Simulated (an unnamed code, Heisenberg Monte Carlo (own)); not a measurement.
**EuS: checking a spin model with pencil and paper**

The couplings of EuS come from one DFT run. What ordering temperature do they give in mean field, and can the program's values be reproduced by hand?

Main program and level: unnamed code; PBEsol with U = 6 eV on Eu f; plane-wave spin-polarised DFT, collinear, default PAW files, exchange couplings from one run's states.

**Measured values to reproduce.**

For EuS, NaCl-type (B1) (quoted from earlier work), “Crystal-field mediated electronic transitions of EuS up to 35 GPa” (2022, pmc:8786971) quotes earlier work: ordering temperature (Curie temperature) 16.2 K [Literature value quoted in the introduction; the same 16.2 K is also printed for EuSe and …].

The database entry behind the starting cell differs from later determinations by our own check (0.1 to 0.3 % short, probably kX units), so it need not match the best structure at ambient conditions.

In doubt: couplings from runs with rigid moments are approximate, which bears on exchange couplings and what follows from them.

## Step 1: The structure

It takes space group Fm-3m (No. 225, cubic). The conventional cell has a = 5.957 Å, b = 5.957 Å, c = 5.957 Å, α = 90.00°, β = 90.00°, γ = 90.00°. Nearest to Eu lie 6 S at 2.98 Å. S has 6 Eu at 2.98 Å nearest. Farther neighbours and most contacts between anions are not listed.

As a file:

```cif
data_structure
_symmetry_space_group_name_H-M 'P 1'
_symmetry_Int_Tables_number 1
_cell_length_a 4.2122
_cell_length_b 4.2122
_cell_length_c 4.2122
_cell_angle_alpha 60.000
_cell_angle_beta 60.000
_cell_angle_gamma 60.000
_cell_volume 52.85
loop_
_atom_site_label
_atom_site_type_symbol
_atom_site_fract_x
_atom_site_fract_y
_atom_site_fract_z
_atom_site_occupancy
Eu1 Eu 0.00000 0.00000 0.00000 1
S2 S 0.50000 0.50000 0.50000 1
```

## Step 2: What the run gave

The input, input.yaml:

```yaml
crystal:
  lattice:
    - [0.0, 2.9785, 2.9785]
    - [2.9785, 0.0, 2.9785]
    - [2.9785, 2.9785, 0.0]
  atoms:
    - { symbol: Eu, position: [0.0, 0.0, 0.0], spin: 6.9 }
    - { symbol: S, position: [0.5, 0.5, 0.5] }
magnetization:
  spin_polarized: true
kpoints:
  mp_grid: { grid: [8, 8, 8] }
  band_path:
    path:
      - [0.0, 0.0, 0.0]
      - [0.5, 0.0, 0.5]
      - [0.625, 0.25, 0.625]
      - [0.375, 0.375, 0.75]
      - [0.0, 0.0, 0.0]
      - [0.5, 0.5, 0.5]
      - [0.5, 0.25, 0.75]
    npoints: 11
hamiltonian:
  xc: pbesol
  hubbard: { sites: [{ species: Eu, l: f, u_eff: 6.0 }] }
scf:
  occupations: { method: fermi_dirac, width: 0.05 }
  lower_state_search: "off"
output:
  write_bands: true
  eigenstates:
    nscf_kmesh: { grid: [8, 8, 8] }
    top_band: c36
    exchange_couplings: { magnetic: [{ species: Eu }] }
checkpoint:
  read: ground.run
```

The run is started by

```sh
dft run input.yaml --threads 2 --pin off --max-ram 5120MiB --backend cpu --events-out ev --progress --plain --runs-dir out
```

Numbers of over 12 decimals in the logs are rounded to 6 here.

Log:

```text
[...]
k-point 0 ↑: bands = [... 8 lower, 7.6171, 7.8259, 7.8259, 7.8259, 8.8501, 8.8501, 8.8501, 11.0209, ... 3 higher]
  k-point 1 ↑: bands = [... 8 lower, 7.6296, 7.8011, 7.8011, 7.8268, 8.4332, 8.5678, 8.5678, 11.3637, ... 3 higher]
  k-point 2 ↑: bands = [... 8 lower, 7.6550, 7.7464, 7.7464, 7.8287, 8.0249, 8.1260, 8.1260, 11.6947, ... 3 higher]
  k-point 28 ↓: bands = [... 8 lower, 12.5670, 12.5670, 14.5799, 15.1958, 16.3894, 18.0799, 18.0799, 18.3220, ... 3 higher]
Occupation matrices written to <dir>
[key lines of the parts left out:]
SCF converged after 2 iterations
Magnetization: 7.0000 μB (15.0000 up, 8.0000 down)
Free energy (F): -9553.428458 eV
Fermi energy:    9.139874 eV
```

The job ended after 62 s (2 threads of Arm Neoverse V2, shared host; peak memory 1.8 GiB).

This run about the ferromagnetic state, at constrained moments, gave the couplings below. The convention is E = −Σ J_ij e_i·e_j over ordered pairs of unit vectors, so every pair counts twice and J > 0 favours parallel moments. The Eu atoms that carry the moments see the same couplings, so one of them stands for all; s is +1 for neighbours whose moment is parallel in this state and −1 for opposed ones.

| distance (Å) | neighbours z | s | J (meV) |
| --- | --- | --- | --- |
| 4.21 | 12 | +1 | 0.535 |
| 5.96 | 6 | +1 | -0.116 |
| 7.30 | 24 | +1 | 0.00246 |

Shells beyond 7.30 Å are left out: from this cut on the running sum stays, over the next shells, within 2.5 % of the sum out to 11.1 Å, so closeness to the program's value is partly built in; the exercise shows the formula.

## Step 3: The molecular field

Replace the neighbours of one spin by their thermal mean, ⟨e_j⟩ = s_j m ẑ. Since each pair enters the energy twice, the spin feels E = −h e_z with h = 2 J₀ m and J₀ = Σ z s J. A classical unit vector in this field has m = L(h/k_BT), and the Langevin function starts as L(x) ≈ x/3. A solution with m ≠ 0 first appears where 2 J₀/(3 k_BT) = 1.

| distance (Å) | z × s × J | term (meV) | running J₀ (meV) | 2 J₀/3k_B (K) |
| --- | --- | --- | --- | --- |
| 4.21 | 12 × (+1) × (0.535) | 6.42 | 6.42 | 49.7 |
| 5.96 | 6 × (+1) × (-0.116) | -0.696 | 5.72 | 44.3 |
| 7.30 | 24 × (+1) × (0.00246) | 0.0590 | 5.78 | 44.7 |

With k_B = 0.08617 meV/K: T = 2 × 5.783 / (3 × 0.08617) = 44.7 K. The program, summing all shells, gives 45.3 K.

## Step 4: Spin waves

A small precession e_i ∝ exp(iq·R_i) about the ferromagnet obeys ħω(q) = (2g/μ)[J(0) − J(q)], without damping, with g = 2, μ = 6.996 the moment in Bohr magnetons that a rotation carries, and J(q) = Σ J cos(q·R). At the point X, q = (0.500, 0.000, 0.500) in fractions of the reciprocal vectors:

| distance (Å) | z | Σ cos(q·R) | (z − Σ cos) × J (meV) |
| --- | --- | --- | --- |
| 4.21 | 12 | -4.00 | 8.56 |
| 5.96 | 6 | 6.00 | 0 |
| 7.30 | 24 | -8.00 | 0.0787 |

The sum is 8.64 meV, so ħω = 4 × 8.639 / 6.996 = 4.94 meV. The program's branch has 4.96 meV there.

## Step 5: Long waves

For small q, 1 − cos(q·R) ≈ (q·R)²/2, and the mean over directions gives q²R²/6. So ħω = D q² with D = (4/μ) Σ z J R²/6 = 8.80 meV Å² from the listed shells; the program's fit gives 8.99 meV Å². The two agree.

## Step 6: Energies of other orders

The energy of a collinear order is −Σ z s J a spin, with the signs s of that order. Summed by program over every pair out to 11.1 Å, against the free energies of self-consistent runs at a smearing of 0.05 eV (meV a magnetic atom, above «ferro +»; q in fractions of the reciprocal vectors of the smallest cell):

| typed order | from the couplings | self-consistent | largest moment (μB) |
| --- | --- | --- | --- |
| antiferro q=(0,0,1/2) +− | 5.12 | 4.74 | 6.86 |
| antiferro q=(0,1/2,1/2) +− | 8.69 | 7.94 | 6.85 |

## Step 7: What came out

```json
{
 "J₀ from the table": "5.78 meV",
 "mean-field temperature by hand": "44.7 K",
 "mean-field temperature of the program": "45.3 K",
 "magnon at X, by hand and by the program": "4.94 and 4.96 meV",
 "spin-wave stiffness, by hand and by the program": "8.80 and 8.99 meV Å²"
}
```

In words: The table gives J₀ = 5.78 meV and a mean-field temperature of 44.7 K, 1.3 % from the program's value. Summed by distance, the neighbours at 4.21 Å support the order most, with 6.42 meV. The negative terms, 1 of 3, work against the order and lower J₀ by 0.696 meV together. The couplings miss the energies of the other orders by up to 9 %; leaving out the last 1 Å of pairs moves the sums by under 0.01 meV. Fluctuations lower the estimate: 32.5 K by Tyablikov, 33.1 K by Monte Carlo (own code), smoothed heat-capacity peak and 36.5 K by its susceptibility peak, against 45.3 K in mean field. Possible causes of the miss against experiment: the U used is a customary value; the sums over empty bands are not converged.

Caveats: The temperatures are classical; the common factor (S+1)/S = 1.3 would raise each of them and widen every miss. On simple test lattices, Monte Carlo cells of this size put the heat-capacity peak about 5 % under the transition. In sibling runs with other settings (the kind of rotation, Hund's J and double counting; 2 of 3 at rigid moments) the mean-field temperature, where this order stays the lowest by its couplings, runs from 35.4 to 45.3 K; it is not, or not firmly, in 1 (around mean field). This exercise is set only for crystals whose listed pairs give the program's mean-field value within 4 %, so that agreement is no test of the method. Temperatures are for classical spins of fixed length. Couplings of f moments are uncertain: rigid ones can be several times the constrained ones, and both can miss. Leaving out the upper third of the empty bands moves the rigid couplings of this run by 19 % of the largest, so the sums are far from converged. The cell is a database entry; whether it is the phase that this substance takes at low temperature was not checked, so the results belong to this structure alone. The program's own search for lower states was off in the run that this rests on. The 4f shell is half filled, so it carries no orbital moment to first order.

Calculation against experiment:

```
                quantity  measured  mean field, by hand        Tyablikov  Monte Carlo (own code), smoothed heat-capacity peak  its susceptibility peak
ordering temperature (K)      16.2      44.7 (+176.2 %)  32.5 (+100.3 %)                                      33.1 (+104.2 %)          36.5 (+125.1 %)
```

Measured values from pmc:8786971 (2022).

How well it matches: For the ordering temperature, of the levels listed nearest comes Tyablikov (+100.3 %) and farthest mean field, by hand (+176.2 %). No cell relaxation is part of this session. Limits of convergence are named above.

[Logs and program files are shortened in this print: banners, set-up blocks, solver, clock and traceback lines can be left out without a mark of their own.]

[Logs are printed without paths, hosts, clocks, repeated set-up lines and the standing remarks that a program may print on its own settings, such as how far it seeks lower states.]

[Hosts, paths, dates, database ids (printed as entryN), source tags and the programs' standing remarks are cut or masked in the printed files.]

[Where a cell is said to come from a database of computed structures, the database is the Materials Project.]
